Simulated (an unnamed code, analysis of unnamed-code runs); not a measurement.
# MgH2 (Pbcn), nudged elastic band: V_H hop (2.6 Å) (q = +1), part 2 of 4

Wanted: path and barrier of a jump of H in MgH2 (Pbcn) at charge +1. The case: V_H hop (2.6 Å), in a cell of 48 host atoms with 1 H taken out.

unnamed code; plane-wave PAW DFT, r2SCAN; nudged elastic band between two relaxed defect structures at fixed charge in a uniform background.

So far: The structure; Relaxation of the start point, charge +1; Relaxation of the end point, charge +1.

### Step 4. Nudged elastic band, charge +1

3 movable images are laid between the ends on a pair-potential path, which keeps atoms from colliding in the first guess. Each image feels the true force across the path and a spring force along it. The highest image is set to climb to the top of the path.

This step: plane-wave PAW DFT, r2SCAN; nudged elastic band between two relaxed defect structures at fixed charge in a uniform background.

The input, qp1.neb/input.yaml:

```yaml
crystal:
  lattice:
    - [-4.47819636, 5.4013991, 4.90197395]
    - [4.47819636, -5.4013991, 4.90197395]
    - [4.47819636, 5.4013991, -4.90197395]
  atoms:
    - { symbol: Mg, position: [0.29176834, 0.12668508, 0.6654149] }
    - { symbol: Mg, position: [0.29112843, 0.62821677, 0.17912591] }
    - { symbol: Mg, position: [0.77837526, 0.11655355, 0.16296776] }
    - { symbol: Mg, position: [0.79442293, 0.62978804, 0.66425459] }
    - { symbol: Mg, position: [0.45811583, 0.12503871, 0.33474266] }
    - { symbol: Mg, position: [0.4677635, 0.62686625, 0.86647861] }
    - { symbol: Mg, position: [0.96431671, 0.129188, 0.82768272] }
    - { symbol: Mg, position: [0.95649065, 0.62267438, 0.33465794] }
    - { symbol: Mg, position: [0.17602033, 0.33427774, 0.29050556] }
    - { symbol: Mg, position: [0.2096856, 0.87605466, 0.83338001] }
    - { symbol: Mg, position: [0.71052831, 0.3836985, 0.83279374] }
    - { symbol: Mg, position: [0.71243523, 0.87684422, 0.34153555] }
    - { symbol: Mg, position: [0.04597497, 0.38005023, 0.66402072] }
    - { symbol: Mg, position: [0.03908425, 0.86773237, 0.16454635] }
    - { symbol: Mg, position: [0.54109882, 0.37537231, 0.16722878] }
    - { symbol: Mg, position: [0.55901977, 0.91713784, 0.68424449] }
    - { symbol: H, position: [0.15957943, 0.07651224, 0.81115954] }
    - { symbol: H, position: [0.15808207, 0.56757569, 0.32229933] }
    - { symbol: H, position: [0.65274645, 0.070006, 0.31122891] }
    - { symbol: H, position: [0.6468583, 0.57143046, 0.79938357] }
    - { symbol: H, position: [0.10624208, 0.41159287, 0.92072041] }
    - { symbol: H, position: [0.09416835, 0.90295958, 0.41825956] }
    - { symbol: H, position: [0.58667837, 0.40805346, 0.42120701] }
    - { symbol: H, position: [0.58439921, 0.88763395, 0.90165964] }
    - { symbol: H, position: [0.27123589, 0.35074952, 0.68535817] }
    - { symbol: H, position: [0.26380289, 0.84422783, 0.19222353] }
    - { symbol: H, position: [0.76067843, 0.34187482, 0.19014085] }
    - { symbol: H, position: [0.76052627, 0.85038355, 0.68715286] }
    - { symbol: H, position: [0.48841004, 0.17275105, 0.58274004] }
    - { symbol: H, position: [0.48664951, 0.67536067, 0.10037615] }
    - { symbol: H, position: [0.96377242, 0.15718567, 0.06123221] }
    - { symbol: H, position: [0.98908854, 0.67541829, 0.58225813] }
    - { symbol: H, position: [0.01092684, 0.31330144, 0.40857249] }
    - { symbol: H, position: [0.01407437, 0.82447228, 0.91833957] }
    - { symbol: H, position: [0.5142442, 0.33319222, 0.91967074] }
    - { symbol: H, position: [0.51433587, 0.82515973, 0.42686389] }
    - { symbol: H, position: [0.23204663, 0.14959749, 0.30700172] }
    - { symbol: H, position: [0.24726507, 0.65415569, 0.79623671] }
    - { symbol: H, position: [0.75132287, 0.17632183, 0.82014474] }
    - { symbol: H, position: [0.73750576, 0.65458037, 0.31497983] }
    - { symbol: H, position: [0.40893957, 0.09418408, 0.08204382] }
    - { symbol: H, position: [0.91195472, 0.10101936, 0.58178139] }
    - { symbol: H, position: [0.90602873, 0.59269439, 0.08280898] }
    - { symbol: H, position: [0.34030974, 0.42133414, 0.1921474] }
    - { symbol: H, position: [0.34572922, 0.92704774, 0.68930665] }
    - { symbol: H, position: [0.8475097, 0.43150128, 0.68836224] }
    - { symbol: H, position: [0.83282462, 0.91326807, 0.17795388] }
total_charge: 1
basis:
  ecutwfc: 500
  xc_grid: 2
hamiltonian:
  xc: r2scan
kpoints:
  mp_grid: { grid: [1, 1, 1] }
scf:
  occupations: { method: fixed }
  max_iter: 80
output:
  forces: true
neb:
  images: 3
  f_tol: 0.05
  climbing: true
  initial_path: idpp
  max_iterations: 45
  order_check: false
  final_atoms:
    - { symbol: Mg, position: [0.29589639, 0.1332958, 0.66259308] }
    - { symbol: Mg, position: [0.28446677, 0.62054656, 0.16578494] }
[... 3 atom lines left out ...]
    - { symbol: Mg, position: [0.48902617, 0.62325657, 0.8418662] }
[... 2 atom lines left out ...]
    - { symbol: Mg, position: [0.20718038, 0.37420459, 0.33470796] }
    - { symbol: Mg, position: [0.20605667, 0.91580522, 0.84280516] }
[... 2 atom lines left out ...]
    - { symbol: Mg, position: [0.01683841, 0.33317486, 0.64281133] }
[... 2 atom lines left out ...]
    - { symbol: Mg, position: [0.53393016, 0.87027219, 0.66696945] }
[... 1 atom line left out ...]
    - { symbol: H, position: [0.1566931, 0.57482731, 0.31473279] }
[... 1 atom line left out ...]
    - { symbol: H, position: [0.67453868, 0.57490009, 0.81246169] }
[... 3 atom lines left out ...]
    - { symbol: H, position: [0.58392895, 0.89941899, 0.92140366] }
    - { symbol: H, position: [0.26346685, 0.36242138, 0.69755795] }
[... 7 atom lines left out ...]
    - { symbol: H, position: [0.01176129, 0.32335071, 0.4195049] }
[... 4 atom lines left out ...]
    - { symbol: H, position: [0.39214349, 0.59596634, 0.59389066] }
[... 6 atom lines left out ...]
    - { symbol: H, position: [0.34502827, 0.93676376, 0.69854935] }
[... 1 atom line left out ...]
    - { symbol: H, position: [0.83626435, 0.9170413, 0.18199179] }
```

Command:

```console
dft run input.yaml --threads 4 --pin off --max-ram 7536MiB --backend cpu --events-out ev --progress --plain --runs-dir out
```

Numbers of over 12 decimals in the logs are rounded to 6 here.

What it wrote:

```text
[...]
Warning: neb: disabling space-group detection — the band's intermediate images generally break the endpoint symmetry, so no spatial operation reduces the k-mesh or symmetrises the density, except that a semilocal band can use its path's symmetry ahead of [...]
[...]
parallel-image band execution: 3 concurrent image workers
NEB image 0
Crystal: 47 atoms, lattice volume = 474.286 Å³
Basis set: ecut = 500 eV, 12067 PW (Γ), exchange–correlation on 128×128×128 points (8 copies of the dense FFT grid, shifted against one another)
Bands: 142, of which v1, the nominal top of the filled ones, is band 95 counted from 1 (94 counted from 0)
Symmetry: 1 space group operations
k-points: 1
[...]
SCF iter   1: F=-31330.776862 eV  HF=-31330.938323 eV  |F-HF|=1.61e-1  |Δ(HF+E_count)|=         —  Δρ=1.84e-2  dr2=8.47e-1  dr2_τ=7.15e-2  ethr=1.77e-3  ⟨swp⟩=6.0  Hψ=416  notcnv=0  defer=45
[...]
SCF iter   7: F=-31331.112144 eV  HF=-31331.112144 eV  |F-HF|=2.29e-9  |Δ(HF+E_count)|=   7.64e-8  Δρ=1.69e-6  dr2=1.06e-8  dr2_τ=2.07e-10  ethr=5.26e-11  ⟨swp⟩=4.0  Hψ=366  notcnv=0
SCF 1 converged in 7 iterations: F = -31331.112144 eV  dr2 = 1.06e-8
[...]
NSCF: frozen V_eff on 1 k-points
NEB image 4
SCF iter   1: F=-31330.775447 eV  HF=-31330.938113 eV  |F-HF|=1.63e-1  |Δ(HF+E_count)|=         —  Δρ=1.83e-2  dr2=8.47e-1  dr2_τ=7.13e-2  ethr=1.77e-3  ⟨swp⟩=6.0  Hψ=416  notcnv=0  defer=45
[...]
SCF iter   7: F=-31331.112114 eV  HF=-31331.112114 eV  |F-HF|=2.56e-9  |Δ(HF+E_count)|=   7.76e-8  Δρ=1.66e-6  dr2=1.07e-8  dr2_τ=1.99e-10  ethr=5.26e-11  ⟨swp⟩=4.0  Hψ=366  notcnv=0
SCF 2 converged in 7 iterations: F = -31331.112114 eV  dr2 = 1.07e-8
[...]
NEB end point (image 0): max|allowed force component| = 1.079e-2 eV/Å (the criterion of neb.relax_end_points is 1.000e-2)
NEB end point (image 4): max|allowed force component| = 1.245e-2 eV/Å (the criterion of neb.relax_end_points is 1.000e-2)
NEB image 1
SCF iter   1: F=-31330.494371 eV  HF=-31330.651979 eV  |F-HF|=1.58e-1  |Δ(HF+E_count)|=         —  Δρ=1.84e-2  dr2=8.45e-1  dr2_τ=7.13e-2  ethr=1.77e-3  ⟨swp⟩=5.0  Hψ=415  notcnv=0  defer=45
[...]
SCF iter   7: F=-31330.830351 eV  HF=-31330.830351 eV  |F-HF|=4.55e-9  |Δ(HF+E_count)|=   7.19e-8  Δρ=1.64e-6  dr2=1.11e-8  dr2_τ=1.78e-10  ethr=5.26e-11  ⟨swp⟩=4.0  Hψ=366  notcnv=0
SCF 3 converged in 7 iterations: F = -31330.830351 eV  dr2 = 1.11e-8
NEB image 2
SCF iter   1: F=-31330.221536 eV  HF=-31330.370877 eV  |F-HF|=1.49e-1  |Δ(HF+E_count)|=         —  Δρ=1.84e-2  dr2=8.38e-1  dr2_τ=7.12e-2  ethr=1.77e-3  ⟨swp⟩=5.0  Hψ=420  notcnv=0  defer=41
[...]
SCF iter   7: F=-31330.555260 eV  HF=-31330.555260 eV  |F-HF|=6.79e-9  |Δ(HF+E_count)|=   8.52e-8  Δρ=1.59e-6  dr2=1.06e-8  dr2_τ=1.69e-10  ethr=5.26e-11  ⟨swp⟩=4.0  Hψ=365  notcnv=0
SCF 4 converged in 7 iterations: F = -31330.555260 eV  dr2 = 1.06e-8
NEB image 3
SCF iter   1: F=-31330.498954 eV  HF=-31330.657033 eV  |F-HF|=1.58e-1  |Δ(HF+E_count)|=         —  Δρ=1.84e-2  dr2=8.46e-1  dr2_τ=7.13e-2  ethr=1.77e-3  ⟨swp⟩=5.0  Hψ=416  notcnv=0  defer=44
[...]
SCF iter   7: F=-31330.835003 eV  HF=-31330.835003 eV  |F-HF|=4.62e-9  |Δ(HF+E_count)|=   7.25e-8  Δρ=1.65e-6  dr2=1.12e-8  dr2_τ=1.79e-10  ethr=5.26e-11  ⟨swp⟩=4.0  Hψ=366  notcnv=0
SCF 5 converged in 7 iterations: F = -31330.835003 eV  dr2 = 1.12e-8
NEB iter   1: max|band force component| = 6.369e-1 eV/Å  barrier→ = 0.5569 eV  barrier← = 0.5569 eV  Δτ_max = 0.1918 Å  (35 SCF iters)
NEB image 1
[...]
SCF iter   7: F=-31330.779980 eV  HF=-31330.779980 eV  |F-HF|=7.79e-9  |Δ(HF+E_count)|=   1.91e-7  Δρ=2.29e-6  dr2=1.83e-8  dr2_τ=9.32e-10  ethr=5.26e-11  ⟨swp⟩=4.0  Hψ=406  notcnv=0
SCF 6 converged in 7 iterations: F = -31330.779980 eV  dr2 = 1.83e-8
NEB image 2
[...]
SCF iter   7: F=-31330.504802 eV  HF=-31330.504802 eV  |F-HF|=1.20e-8  |Δ(HF+E_count)|=   3.63e-7  Δρ=3.20e-6  dr2=3.09e-8  dr2_τ=2.53e-9  ethr=5.26e-11  ⟨swp⟩=4.0  Hψ=367  notcnv=0
SCF 7 converged in 7 iterations: F = -31330.504802 eV  dr2 = 3.09e-8
NEB image 3
[...]
SCF iter   7: F=-31330.782698 eV  HF=-31330.782698 eV  |F-HF|=7.01e-9  |Δ(HF+E_count)|=   1.71e-7  Δρ=1.79e-6  dr2=1.30e-8  dr2_τ=5.38e-10  ethr=5.26e-11  ⟨swp⟩=4.0  Hψ=406  notcnv=0
SCF 8 converged in 7 iterations: F = -31330.782698 eV  dr2 = 1.30e-8
NEB iter   2: max|band force component| = 7.293e-1 eV/Å  barrier→ = 0.6073 eV  barrier← = 0.6073 eV  Δτ_max = 0.0946 Å  (21 SCF iters)
NEB image 1
[...]
SCF iter   6: F=-31330.945001 eV  HF=-31330.945001 eV  |F-HF|=5.73e-9  |Δ(HF+E_count)|=   8.91e-7  Δρ=3.61e-6  dr2=4.24e-8  dr2_τ=2.03e-9  ethr=5.26e-11  ⟨swp⟩=4.0  Hψ=431  notcnv=0
SCF 9 converged in 6 iterations: F = -31330.945001 eV  dr2 = 4.24e-8
NEB image 2
[...]
SCF iter   6: F=-31330.713274 eV  HF=-31330.713274 eV  |F-HF|=2.41e-8  |Δ(HF+E_count)|=   1.22e-6  Δρ=4.76e-6  dr2=7.17e-8  dr2_τ=3.38e-9  ethr=5.26e-11  ⟨swp⟩=4.0  Hψ=431  notcnv=0
SCF 10 converged in 6 iterations: F = -31330.713274 eV  dr2 = 7.17e-8
NEB image 3
[...]
SCF iter   6: F=-31330.940478 eV  HF=-31330.940478 eV  |F-HF|=6.33e-9  |Δ(HF+E_count)|=   8.15e-7  Δρ=3.47e-6  dr2=3.78e-8  dr2_τ=2.08e-9  ethr=5.26e-11  ⟨swp⟩=4.0  Hψ=430  notcnv=0
SCF 11 converged in 6 iterations: F = -31330.940478 eV  dr2 = 3.78e-8
NEB iter   3: max|band force component| = 1.136e-1 eV/Å  barrier→ = 0.3989 eV  barrier← = 0.3988 eV  CI = image 2  Δτ_max = 0.0263 Å  (18 SCF iters)
[...]
NEB iter   4: max|band force component| = 3.641e-2 eV/Å  barrier→ = 0.3965 eV  barrier← = 0.3965 eV  CI = image 2  Δτ_max = 0.0168 Å  (15 SCF iters)
NEB image 2
[...]
SCF iter   5: F=-31330.716721 eV  HF=-31330.716721 eV  |F-HF|=4.96e-8  |Δ(HF+E_count)|=   6.13e-7  Δρ=3.79e-6  dr2=6.38e-8  dr2_τ=1.29e-9  ethr=5.26e-11  ⟨swp⟩=4.0  Hψ=367  notcnv=0
SCF 15 converged in 5 iterations: F = -31330.716721 eV  dr2 = 6.38e-8
NEB image 1
[...]
NEB image 3
[...]
NEB image 2
[...]
the band table was solved once a step of the walk had ended and its energy, with any forces and stress, was formed, with the checks that follow a solve (729 applications of the Hamiltonian). They found nothing against the state; [...]
NEB iter   5: max|band force component| = 3.879e-2 eV/Å  barrier→ = 0.3954 eV  barrier← = 0.3954 eV  CI = image 2  Δτ_max = 0.0000 Å  (5 SCF iters)
NEB image 2
[...]
SCF iter   2: F=-31330.716721 eV  HF=-31330.716721 eV  |F-HF|=2.29e-8  |Δ(HF+E_count)|=   3.44e-8  Δρ=2.30e-6  dr2=2.52e-8  dr2_τ=4.48e-10  ethr=3.36e-11  ⟨swp⟩=3.0  Hψ=318  notcnv=0
SCF 16 converged in 2 iterations: F = -31330.716721 eV  dr2 = 2.52e-8
[...]
SCF converged after 2 iterations
Free energy (F): -31330.716721 eV
[...]
Internal energy: -31330.716721 eV  (E = F + TS)
E sigma→0 (E₀):  -31330.716721 eV
Fermi energy:    2.007179 eV
[...]
--- Forces (eV/Å), atoms counted from 1 ---
  atom   1  Mg    -0.00149447    -0.00820083    -0.00103637
  atom   2  Mg    -0.00145781    -0.00013402     0.00056295
  [... 3 atoms left out ...]
  atom   6  Mg     0.00314503     0.02214112     0.00051523
  [... 2 atoms left out ...]
  atom   9  Mg     0.00276154    -0.00361180     0.00307320
  atom  10  Mg    -0.00533883    -0.01010735    -0.00843114
  [... 2 atoms left out ...]
  atom  13  Mg     0.00384486     0.00305034    -0.01166656
  [... 2 atoms left out ...]
  atom  16  Mg    -0.00344895     0.00292084     0.01780022
  [... 7 atoms left out ...]
  atom  24  H     -0.00485376    -0.00614701    -0.00793353
  atom  25  H     -0.00409978     0.01002472    -0.00444238
  [... 7 atoms left out ...]
  atom  33  H     -0.00270515    -0.00372395     0.00113129
  [... 4 atoms left out ...]
  atom  38  H      0.01049347    -0.02711640     0.01122087
  [... 6 atoms left out ...]
  atom  45  H     -0.00467959     0.00627138    -0.00758051
  [... 2 atoms left out ...]
  max |Σ_I F_I| component: 1.05e-3 eV/Å
--- Band table (eV) ---
[...]
this run last wrote the band of iteration 5 to <dir>; this run last wrote the band within `neb.f_tol` of iteration 4 to <dir>
--- NEB band (5 images, 5 band iterations, 94 SCF iterations) ---
  forward barrier  = 0.395422 eV
  backward barrier = 0.395393 eV
  climbing image's point = of an order that was not read
  energies are F+E_penalty+E_count in eV, relative to image 0
  image     s (Å)  Δ vs image 0  max|band force component| (eV/Å)
      0    0.0000      0.000000                                 —
      1    0.6673      0.168936                          2.988e-2
  *   2    1.3340      0.395422                          2.713e-2
      3    2.0061      0.168925                          3.879e-2
      4    2.6743      0.000030                                 —
  climbing-image geometry (image 2):
  cell:  # Å, volume = 474.2861 Å³
    - [-4.47819636, 5.4013991, 4.90197395]
    - [4.47819636, -5.4013991, 4.90197395]
    - [4.47819636, 5.4013991, -4.90197395]
  atoms:
    - { symbol: Mg, position: [0.294613, 0.130174, 0.663641] }
    - { symbol: Mg, position: [0.287493, 0.625695, 0.176183] }
    - { symbol: Mg, position: [0.783275, 0.120250, 0.165445] }
    - { symbol: Mg, position: [0.799897, 0.624574, 0.662514] }
    - { symbol: Mg, position: [0.458872, 0.125027, 0.334454] }
    - { symbol: Mg, position: [0.479284, 0.625025, 0.854884] }
    - { symbol: Mg, position: [0.958458, 0.125167, 0.834043] }
    - { symbol: Mg, position: [0.954470, 0.625129, 0.330122] }
    - { symbol: Mg, position: [0.187313, 0.359835, 0.321074] }
    - { symbol: Mg, position: [0.210933, 0.890466, 0.828264] }
    - { symbol: Mg, position: [0.713173, 0.376791, 0.832707] }
    - { symbol: Mg, position: [0.705283, 0.873313, 0.337152] }
    - { symbol: Mg, position: [0.038449, 0.354375, 0.650809] }
    - { symbol: Mg, position: [0.040540, 0.872965, 0.164666] }
    - { symbol: Mg, position: [0.541193, 0.377100, 0.168225] }
    - { symbol: Mg, position: [0.545997, 0.896017, 0.685085] }
    - { symbol: H, position: [0.158041, 0.082863, 0.811183] }
    - { symbol: H, position: [0.154353, 0.573011, 0.319937] }
    - { symbol: H, position: [0.654951, 0.072578, 0.314252] }
    - { symbol: H, position: [0.657463, 0.569357, 0.798467] }
    - { symbol: H, position: [0.100293, 0.408822, 0.916590] }
    - { symbol: H, position: [0.094890, 0.905157, 0.416394] }
    - { symbol: H, position: [0.592594, 0.405802, 0.420011] }
    - { symbol: H, position: [0.596507, 0.901516, 0.919781] }
    - { symbol: H, position: [0.267633, 0.348901, 0.695340] }
    - { symbol: H, position: [0.263651, 0.844325, 0.187481] }
    - { symbol: H, position: [0.760825, 0.345080, 0.190532] }
    - { symbol: H, position: [0.757195, 0.841503, 0.692253] }
    - { symbol: H, position: [0.491077, 0.177709, 0.582991] }
    - { symbol: H, position: [0.478601, 0.680828, 0.088765] }
    - { symbol: H, position: [0.977884, 0.167437, 0.075858] }
    - { symbol: H, position: [0.996432, 0.677363, 0.582196] }
    - { symbol: H, position: [0.001762, 0.303618, 0.407209] }
    - { symbol: H, position: [0.022572, 0.822763, 0.915586] }
    - { symbol: H, position: [0.517566, 0.340452, 0.923167] }
    - { symbol: H, position: [0.509529, 0.821071, 0.427623] }
    - { symbol: H, position: [0.236283, 0.158867, 0.316112] }
    - { symbol: H, position: [0.297655, 0.624576, 0.673774] }
    - { symbol: H, position: [0.742499, 0.162272, 0.817485] }
    - { symbol: H, position: [0.735584, 0.656012, 0.315472] }
    - { symbol: H, position: [0.406889, 0.091336, 0.078235] }
    - { symbol: H, position: [0.904702, 0.087971, 0.580913] }
    - { symbol: H, position: [0.908832, 0.594109, 0.080267] }
    - { symbol: H, position: [0.342420, 0.427445, 0.200464] }
    - { symbol: H, position: [0.353210, 0.947022, 0.698948] }
    - { symbol: H, position: [0.855800, 0.429204, 0.689219] }
    - { symbol: H, position: [0.832132, 0.909598, 0.177870] }
```

The job ended after 95 s (4 threads of Arm Neoverse V1, shared host; peak memory 1.5 GiB).

In the SCF lines HF is the Harris–Foulkes energy and dr2 the Hartree energy of the density residual, in eV; the loop may stop once dr2 is under the threshold and the program's other checks hold. Hψ counts applications of the Hamiltonian.

The path, image by image:

```
image  path (Å)  energy (eV)     H38: x, y, z (Å)
    0     0.000       0.0000  5.388, 2.103, 0.516
    1     0.667       0.1689  4.936, 1.916, 0.848
    2     1.334       0.3954  4.481, 1.873, 1.218
    3     2.006       0.1689  4.028, 1.919, 1.600
    4     2.674       0.0000  3.572, 2.107, 1.932
```

Numbers from this step:

- free energy: -31330.7167 eV
- barrier forward: 0.3954 eV
- barrier backward: 0.3954 eV
- end less start: 2.96e-5 eV
- hop length: 2.303 Å

Track of the atom that was set to move:

```
image  x (Å)  y (Å)  z (Å)  nearest neighbour  distance (Å)
    0  5.388  2.103  0.516                 Mg         1.931
    1  4.936  1.916  0.848                 Mg         1.977
    2  4.481  1.873  1.218                 Mg         1.957
    3  4.028  1.919    1.6                 Mg         1.979
    4  3.572  2.107  1.932                 Mg         1.929
```

The band met its tolerance of 0.05 eV/Å after 5 iterations, with image 2 on top (the start counts as 0). H38, which moves farthest between the ends, has 3 Mg at 1.93 to 1.99 Å nearest at the start and 1 Mg at 1.96 Å at the top.

[end of part 2 of 4]

[Logs are printed without paths, hosts, clocks, repeated set-up lines and the standing remarks that a program may print on its own settings, such as how far it seeks lower states.]

[Hosts, paths, dates, database ids (printed as entryN), source tags and the programs' standing remarks are cut or masked in the printed files.]
